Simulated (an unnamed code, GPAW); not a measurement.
# MoS3 (model structure): convergence and level of theory in optics

Aim: to see which settings the spectrum of MoS3 (model structure) depends on. The structure is a model built here, which may or may not match a known phase. It was built so: All O replaced by S and W replaced by Mo in the Pm-3m structure of WO3. The cell is first relaxed with the unnamed code.

Program: GPAW 26.7.0. Level of theory: DFT, PBE, plane-wave PAW (GPAW data sets), scalar-relativistic, RPA, optical limit. Results are calculated unless marked as measured.

Most raw output is cut from this account.

## Step 1: The structure

It takes space group Pm-3m (No. 221, cubic). Conventional cell: a = 4.843 Å, b = 4.843 Å, c = 4.843 Å, α = 90.00°, β = 90.00°, γ = 90.00°. Nearest to Mo lie 6 S at 2.42 Å. Nearest to S lie 2 Mo at 2.42 Å. All O replaced by S and W replaced by Mo in the Pm-3m structure of WO3. Farther neighbours and most contacts between anions are not listed.

## Step 2: Relaxation

The structure was built or cut out here, so it is relaxed before any spectrum is computed.

This step: DFT, PBE, plane-wave PAW, default files, scalar-relativistic, relaxation (unnamed code).

Input file input.yaml:

```yaml
crystal:
  lattice:
    - [4.84339554, 0.0, 0.0]
    - [0.0, 4.84339554, 0.0]
    - [0.0, 0.0, 4.84339554]
  atoms:
    - { symbol: Mo, position: [0.0, 0.0, 0.0] }
    - { symbol: S, position: [0.5, 0.0, 0.0] }
    - { symbol: S, position: [0.0, 0.5, 0.0] }
    - { symbol: S, position: [0.0, 0.0, 0.5] }
kpoints:
  mp_grid: { grid: [5, 5, 5] }
scf:
  occupations: { method: fermi_dirac, width: 0.05 }
hamiltonian:
  xc: pbe
output:
  forces: true
  stress: true
relax:
  f_tol: 0.02
  max_steps: 50
  cell: {}
```

The run is started by

```console
$ dft run input.yaml --threads 1 --pin off --max-ram 4096MiB --backend cpu --events-out ev --progress --plain --runs-dir out
```

Elapsed: 8.9 s, on 1 thread of Intel Xeon Platinum 8259CL at 2.50GHz (Skylake/Cascade Lake), shared host; peak memory 0.42 GiB.

Step by step:

| step | energy less that of the first step (eV) | largest force component (eV/Å) | pressure (GPa) | volume (Å³) |
| --- | --- | --- | --- | --- |
| 1 | 0.0000 | 0.0000 | -6.70 | 113.62 |
| 2 | -0.2345 | 0.0000 | 1.87 | 100.76 |
| 3 | -0.2462 | 0.0000 | -0.33 | 103.30 |
| 4 | -0.2466 | 0.0000 | -0.01 | 102.91 |
| 5* | -0.2460 | 0.0000 | -0.01 | 102.91 |

Relaxation steps marked * repeat the geometry before them on a plane-wave basis chosen anew for their cell, so energy and pressure can jump there.

The run keeps the 48 symmetry operations that it works with, so distortions that break them were not tested.

| conventional cell, symmetrised | before | after | change |
| --- | --- | --- | --- |
| a (Å) | 4.843 | 4.686 | -3.2 % |
| b (Å) | 4.843 | 4.686 | -3.2 % |
| c (Å) | 4.843 | 4.686 | -3.2 % |
| volume (Å³/atom) | 28.40 | 25.73 | -9.4 % |

Final coordinates:

```cif
data_structure
_symmetry_space_group_name_H-M 'P 1'
_symmetry_Int_Tables_number 1
_cell_length_a 4.6862
_cell_length_b 4.6862
_cell_length_c 4.6862
_cell_angle_alpha 90.000
_cell_angle_beta 90.000
_cell_angle_gamma 90.000
_cell_volume 102.91
loop_
_atom_site_label
_atom_site_type_symbol
_atom_site_fract_x
_atom_site_fract_y
_atom_site_fract_z
_atom_site_occupancy
Mo1 Mo 0.00000 0.00000 0.00000 1
S2 S 0.50000 0.00000 0.00000 1
S3 S 0.00000 0.50000 0.00000 1
S4 S 0.00000 0.00000 0.50000 1
```

The relaxation ends with a pressure of -0.01 GPa.

## Step 3: Ground state

First the ground state: is it a metal or has it a gap?

This step: DFT, PBE, plane-wave PAW (GPAW data sets), scalar-relativistic, ground state (GPAW 26.7.0).

Input file gs.py:

```python
from ase import Atoms
from ase.dft.bandgap import bandgap
from gpaw import GPAW, PW, FermiDirac

atoms = Atoms(['Mo', 'S', 'S', 'S'],
              cell=[[4.686162754200, 0.000000000000, 0.000000000000],
                    [0.000000000000, 4.686162754200, 0.000000000000],
                    [0.000000000000, 0.000000000000, 4.686162754200]],
              scaled_positions=[[0.000000000000, 0.000000000000, 0.000000000000],
                                [0.500000000000, 0.000000000000, 0.000000000000],
                                [0.000000000000, 0.500000000000, 0.000000000000],
                                [0.000000000000, 1.000000000000, 0.500000000000]],
              pbc=[True, True, True])
atoms.calc = GPAW(mode=PW(400), xc='PBE', kpts={'size': (5, 5, 5), 'gamma': True},
                  occupations=FermiDirac(0.05), maxiter=150, txt='gs.txt')
print('energy (eV)', atoms.get_potential_energy())
print('Fermi level (eV)', atoms.calc.get_fermi_level())
print('valence electrons', atoms.calc.get_number_of_electrons())
print('gap (eV)', bandgap(atoms.calc, output=None)[0])
print('direct gap (eV)', bandgap(atoms.calc, direct=True, output=None)[0])
atoms.calc.write('gs.gpw')
```

The run is started by

```console
$ OMP_NUM_THREADS=1 python gs.py
```

Read-outs, printed or worked out from the files:

```
energy       : -23.38 eV
Fermi energy : 3.544 eV
electrons    : 32
```

There are states at the Fermi level within the smearing, so the occupations stay smeared and the carriers get a Drude term.

## Step 4: Bands for the response

At the fixed density, many empty bands are solved on the mesh of the response, since the spectrum sums over them.

This step: DFT, PBE, plane-wave PAW (GPAW data sets), scalar-relativistic, bands at fixed density (GPAW 26.7.0).

Input file nscf.py:

```python
from ase.dft.bandgap import bandgap
from gpaw import GPAW, FermiDirac

calc = GPAW('gs.gpw').fixed_density(kpts={'size': (8, 8, 8), 'gamma': True}, nbands=71, convergence={'bands': 65},
                                    occupations=FermiDirac(0.05), txt='nscf.txt')
print('gap (eV)', bandgap(calc, output=None)[0])
print('direct gap (eV)', bandgap(calc, direct=True, output=None)[0])
print('top band over the Fermi level (eV)', min(calc.get_eigenvalues(kpt=k)[64] for k in range(len(calc.get_ibz_k_points()))) - calc.get_fermi_level())
calc.write('full.gpw', mode='all')
```

The run is started by

```console
$ OMP_NUM_THREADS=1 python nscf.py
```

## Step 5: Dielectric function, RPA

Local fields let the induced charge screen the field inside the cell, which as a rule lowers ε, most along directions where the density is uneven.

This step: DFT, PBE, plane-wave PAW (GPAW data sets), scalar-relativistic, RPA, optical limit (GPAW 26.7.0).

Input file df.py:

```python
from gpaw.response.df import DielectricFunction

df = DielectricFunction('full.gpw', frequencies={'type': 'nonlinear', 'domega0': 0.03, 'omega2': 8},
                        ecut=30,
                        eta=0.05,
                        nbands=65,
                        rate=0.03,
                        txt='df.txt')
for direction in ['x']:
    df.get_dielectric_function(xc='RPA', direction=direction, filename=f'df_{direction}.csv')
```

The run is started by

```console
$ OMP_NUM_THREADS=1 python df.py
```

Read-outs, printed or worked out from the files:

| Item | Value |
| --- | --- |
| centre of weight of the strongest loss peak in the window | 21.52 eV |

The Im ε, E ∥ x has structure finer than the step of the table below, so its rows give means over 0.5 eV, whole bins alone (the curve runs from 0.305 to 25.0 eV). Peaks (eV: height): 0.68: 23.2, 1.21: 69.5.

Sum at mesh points, not converged in k. Im ε, E ∥ x against photon energy; means over each step:

| photon energy (eV) | Im ε, E ∥ x |
| --- | --- |
| 1.0 | 29.2 |
| 1.5 | 26.2 |
| 2.0 | 4.88 |
| 2.5 | 2.14 |
| 3.0 | 4.52 |
| 3.5 | 4.46 |
| 4.0 | 6.15 |
| 4.5 | 4.42 |
| 5.0 | 3.89 |
| 5.5 | 2.71 |
| 6.0 | 2.82 |
| 6.5 | 1.23 |
| 7.0 | 1.28 |
| 7.5 | 1.47 |
| 8.0 | 1.47 |
| 8.5 | 2.36 |
| 9.0 | 2.31 |
| 9.5 | 2.62 |
| 10.0 | 2.19 |
| 10.5 | 1.85 |
| 11.0 | 1.84 |
| 11.5 | 1.55 |
| 12.0 | 1.20 |
| 12.5 | 1.03 |
| 13.0 | 1.06 |
| 13.5 | 1.14 |
| 14.0 | 1.19 |
| 14.5 | 1.05 |
| 15.0 | 1.15 |
| 15.5 | 1.07 |
| 16.0 | 1.19 |
| 16.5 | 1.08 |
| 17.0 | 1.02 |
| 17.5 | 0.851 |
| 18.0 | 0.873 |
| 18.5 | 0.906 |
| 19.0 | 0.917 |
| 19.5 | 0.846 |
| 20.0 | 0.628 |
| 20.5 | 0.584 |
| 21.0 | 0.567 |
| 21.5 | 0.527 |
| 22.0 | 0.489 |
| 22.5 | 0.352 |
| 23.0 | 0.295 |
| 23.5 | 0.255 |
| 24.0 | 0.316 |
| 24.5 | 0.309 |

## Step 6: Fewer bands

Against step 5, at the same geometry, the band count changes.

How many empty bands does the window need?

df.py, as its differences from that of step 5:

```diff
@@ -5,3 +5,3 @@
                         eta=0.05,
-                        nbands=65,
+                        nbands=32,
                         rate=0.03,
```

The run is started by

```console
$ OMP_NUM_THREADS=1 python df.py
```

This step gave:

```
centre of weight of the strongest loss peak in the window : 6.588 eV
```

The runs together. Im ε against photon energy; read off at these points:

| photon energy (eV) | base run | fewer bands |
| --- | --- | --- |
| 0.7 | 20.9 | 20.9 |
| 1.0 | 18.8 | 18.5 |
| 1.2 | 68.9 | 68.3 |
| 1.6 | 22.2 | 22.5 |
| 2.0 | 3.79 | 3.80 |
| 3.0 | 5.96 | 5.93 |
| 3.8 | 7.80 | 7.74 |
| 4.0 | 4.21 | 4.15 |
| 4.2 | 8.31 | 8.27 |
| 5.0 | 4.35 | 4.33 |
| 6.0 | 2.41 | 2.43 |
| 7.0 | 1.09 | 1.09 |
| 8.0 | 1.44 | 1.41 |
| 9.0 | 2.32 | 2.28 |
| 10.0 | 2.11 | 2.12 |
| 11.0 | 1.95 | - |
| 12.0 | 1.27 | - |
| 13.0 | 0.967 | - |
| 14.0 | 1.25 | - |
| 15.0 | 1.20 | - |
| 16.0 | 1.21 | - |
| 17.0 | 1.06 | - |
| 18.0 | 0.894 | - |
| 19.0 | 0.952 | - |
| 20.0 | 0.635 | - |
| 21.0 | 0.556 | - |
| 22.0 | 0.521 | - |
| 23.0 | 0.310 | - |
| 24.0 | 0.335 | - |

## Step 7: Another setting tried

In this try the input is made faulty on purpose, to show what that does.

df.py, as its differences from that of step 6:

```diff
@@ -5,4 +5,5 @@
                         eta=0.05,
-                        nbands=32,
+                        nbands=65,
                         rate=0.03,
+                        intraband=False,
                         txt='df.txt')
```

The run is started by

```console
$ OMP_NUM_THREADS=1 python df.py
```

The run finished. A setting was moved off its sound value on purpose, so it serves as a test and not as the result.

The fault put into the input: the carriers' term left out of a metal.

The cure is to go back to the base run's input.

The centre of weight of the strongest loss peak stays at 21.5 eV.

The Im ε has structure finer than the step of the table below, so its rows give means over 1 eV, whole bins alone (the curve runs from 0.305 to 25.0 eV). Peaks (eV: height): sound run 0.7: 23.2, 1.2: 69.5; this run 0.7: 21.5, 1.2: 69.2.

The runs together. Im ε against photon energy; means over each step:

| photon energy (eV) | sound run | this run |
| --- | --- | --- |
| 1 | 26.6 | 25.6 |
| 2 | 7.96 | 7.88 |
| 3 | 3.69 | 3.67 |
| 4 | 5.63 | 5.62 |
| 5 | 3.45 | 3.44 |
| 6 | 2.59 | 2.58 |
| 7 | 1.24 | 1.23 |
| 8 | 1.74 | 1.73 |
| 9 | 2.44 | 2.43 |
| 10 | 2.14 | 2.14 |
| 11 | 1.80 | 1.80 |
| 12 | 1.20 | 1.20 |
| 13 | 1.06 | 1.06 |
| 14 | 1.16 | 1.16 |
| 15 | 1.12 | 1.12 |
| 16 | 1.13 | 1.13 |
| 17 | 0.985 | 0.985 |
| 18 | 0.871 | 0.871 |
| 19 | 0.920 | 0.920 |
| 20 | 0.657 | 0.657 |
| 21 | 0.563 | 0.563 |
| 22 | 0.462 | 0.462 |
| 23 | 0.293 | 0.293 |
| 24 | 0.300 | 0.300 |

## Step 8: ALDA kernel

The adiabatic LDA kernel adds short-range exchange and correlation to the response; in crystals it binds no excitons.

This step: DFT, PBE, plane-wave PAW (GPAW data sets), scalar-relativistic, linear-response TDDFT with the ALDA kernel, optical limit (GPAW 26.7.0).

df.py, as its differences from that of step 7:

```diff
@@ -7,5 +7,4 @@
                         rate=0.03,
-                        intraband=False,
                         txt='df.txt')
 for direction in ['x']:
-    df.get_dielectric_function(xc='RPA', direction=direction, filename=f'df_{direction}.csv')
+    df.get_dielectric_function(xc='ALDA', direction=direction, filename=f'df_{direction}.csv')
```

The run is started by

```console
$ OMP_NUM_THREADS=1 python df.py
```

This step gave:

```
centre of weight of the strongest loss peak in the window : 21.40 eV
```

The Im ε has structure finer than the step of the table below, so its rows give means over 0.5 eV, whole bins alone (the curve runs from 0.305 to 25.0 eV). Peaks (eV: height): base run 0.68: 23.2, 1.21: 69.5; ALDA kernel 0.68: 23.4, 1.21: 70.0.

The runs together. The Im ε by photon energy; means over each step:

| photon energy (eV) | base run | ALDA kernel |
| --- | --- | --- |
| 1.0 | 29.2 | 29.6 |
| 1.5 | 26.2 | 26.2 |
| 2.0 | 4.88 | 4.88 |
| 2.5 | 2.14 | 2.17 |
| 3.0 | 4.52 | 4.54 |
| 3.5 | 4.46 | 4.38 |
| 4.0 | 6.15 | 6.06 |
| 4.5 | 4.42 | 4.22 |
| 5.0 | 3.89 | 3.76 |
| 5.5 | 2.71 | 2.62 |
| 6.0 | 2.82 | 2.72 |
| 6.5 | 1.23 | 1.21 |
| 7.0 | 1.28 | 1.24 |
| 7.5 | 1.47 | 1.37 |
| 8.0 | 1.47 | 1.46 |
| 8.5 | 2.36 | 2.34 |
| 9.0 | 2.31 | 2.30 |
| 9.5 | 2.62 | 2.88 |
| 10.0 | 2.19 | 2.37 |
| 10.5 | 1.85 | 2.15 |
| 11.0 | 1.84 | 2.22 |
| 11.5 | 1.55 | 1.74 |
| 12.0 | 1.20 | 1.59 |
| 12.5 | 1.03 | 1.49 |
| 13.0 | 1.06 | 1.48 |
| 13.5 | 1.14 | 1.77 |
| 14.0 | 1.19 | 1.54 |
| 14.5 | 1.05 | 1.44 |
| 15.0 | 1.15 | 1.50 |
| 15.5 | 1.07 | 1.39 |
| 16.0 | 1.19 | 1.52 |
| 16.5 | 1.08 | 1.26 |
| 17.0 | 1.02 | 1.14 |
| 17.5 | 0.851 | 1.03 |
| 18.0 | 0.873 | 1.05 |
| 18.5 | 0.906 | 0.966 |
| 19.0 | 0.917 | 0.908 |
| 19.5 | 0.846 | 0.662 |
| 20.0 | 0.628 | 0.534 |
| 20.5 | 0.584 | 0.478 |
| 21.0 | 0.567 | 0.406 |
| 21.5 | 0.527 | 0.332 |
| 22.0 | 0.489 | 0.269 |
| 22.5 | 0.352 | 0.197 |
| 23.0 | 0.295 | 0.185 |
| 23.5 | 0.255 | 0.186 |
| 24.0 | 0.316 | 0.250 |
| 24.5 | 0.309 | 0.217 |

The centre of weight of the strongest loss peak goes from 21.5 to 21.4 eV.

## Step 9: Tetrahedron sum

Another way to do the sum over the zone.

This step: DFT, PBE, plane-wave PAW (GPAW data sets), scalar-relativistic, RPA, optical limit (GPAW 26.7.0).

df.py, as its differences from that of step 8:

```diff
@@ -6,2 +6,3 @@
                         nbands=65,
+                        integrationmode='tetrahedron integration',
                         rate=0.03,
@@ -9,2 +10,2 @@
 for direction in ['x']:
-    df.get_dielectric_function(xc='ALDA', direction=direction, filename=f'df_{direction}.csv')
+    df.get_dielectric_function(xc='RPA', direction=direction, filename=f'df_{direction}.csv')
```

The run is started by

```console
$ OMP_NUM_THREADS=1 python df.py
```

Read-outs, printed or worked out from the files:

* centre of weight of the strongest loss peak in the window: 21.63 eV

The tetrahedron sum gives smoother curves; where it departs from the point sum, at least one of the two isn't converged on this mesh.

The Im ε has structure finer than the step of the table below, so its rows give means over 0.5 eV, whole bins alone (the curve runs from 0.305 to 25.0 eV). Peaks (eV: height): base run 0.68: 23.2, 1.21: 69.5; tetrahedron sum 1.25: 49.5.

The runs together. Table of Im ε by photon energy; means over each step:

| photon energy (eV) | base run | tetrahedron sum |
| --- | --- | --- |
| 1.0 | 29.2 | 24.6 |
| 1.5 | 26.2 | 32.4 |
| 2.0 | 4.88 | 8.99 |
| 2.5 | 2.14 | 3.10 |
| 3.0 | 4.52 | 2.89 |
| 3.5 | 4.46 | 3.58 |
| 4.0 | 6.15 | 5.19 |
| 4.5 | 4.42 | 5.51 |
| 5.0 | 3.89 | 4.71 |
| 5.5 | 2.71 | 3.23 |
| 6.0 | 2.82 | 2.15 |
| 6.5 | 1.23 | 1.72 |
| 7.0 | 1.28 | 1.52 |
| 7.5 | 1.47 | 1.53 |
| 8.0 | 1.47 | 1.96 |
| 8.5 | 2.36 | 2.13 |
| 9.0 | 2.31 | 2.53 |
| 9.5 | 2.62 | 2.40 |
| 10.0 | 2.19 | 2.27 |
| 10.5 | 1.85 | 2.03 |
| 11.0 | 1.84 | 1.84 |
| 11.5 | 1.55 | 1.49 |
| 12.0 | 1.20 | 1.24 |
| 12.5 | 1.03 | 1.08 |
| 13.0 | 1.06 | 1.09 |
| 13.5 | 1.14 | 1.21 |
| 14.0 | 1.19 | 1.16 |
| 14.5 | 1.05 | 1.03 |
| 15.0 | 1.15 | 1.13 |
| 15.5 | 1.07 | 1.16 |
| 16.0 | 1.19 | 1.08 |
| 16.5 | 1.08 | 1.16 |
| 17.0 | 1.02 | 0.957 |
| 17.5 | 0.851 | 0.875 |
| 18.0 | 0.873 | 0.848 |
| 18.5 | 0.906 | 0.921 |
| 19.0 | 0.917 | 0.955 |
| 19.5 | 0.846 | 0.807 |
| 20.0 | 0.628 | 0.642 |
| 20.5 | 0.584 | 0.553 |
| 21.0 | 0.567 | 0.575 |
| 21.5 | 0.527 | 0.574 |
| 22.0 | 0.489 | 0.479 |
| 22.5 | 0.352 | 0.341 |
| 23.0 | 0.295 | 0.291 |
| 23.5 | 0.255 | 0.258 |
| 24.0 | 0.316 | 0.304 |
| 24.5 | 0.309 | 0.318 |

The centre of weight of the strongest loss peak goes from 21.5 to 21.6 eV.

## Step 10: Results

```json
{"centre of weight of the strongest loss peak in the window, first axis": "21.5 eV"}
```

What this shows: The centre of weight of the loss peak changes by under 1 % in “ALDA kernel” and “tetrahedron sum”. The carriers' damping of 0.03 eV is typed, not computed; it shapes the response at the lowest energies. The run has no spin polarisation; magnetic order or correlation, untested here, could change the spectrum. In this version of GPAW the matrix elements of the optical limit are incomplete, which can lower ε − 1 by up to a tenth where first-row anions or d states rule, and shift it by more in d metals. GPAW's carrier term has the form −ωp²/(ω + i·rate)², which damps like twice the rate and fails at low energy, so the curves leave the lowest energies out. In the base run the sum runs over mesh points 0.17 Å⁻¹ apart with no interpolation, so peaks are partly noise of the mesh, and the Drude plasma energy, a sum over the Fermi surface, isn't converged.

[Machine, clock and banner lines and Python warnings are left out of the logs.]

[Logs are printed without paths, hosts, clocks, repeated set-up lines and the standing remarks that a program may print on its own settings, such as how far it seeks lower states.]

[Hosts, paths, dates, database ids (printed as entryN), source tags and the programs' standing remarks are cut or masked in the printed files.]
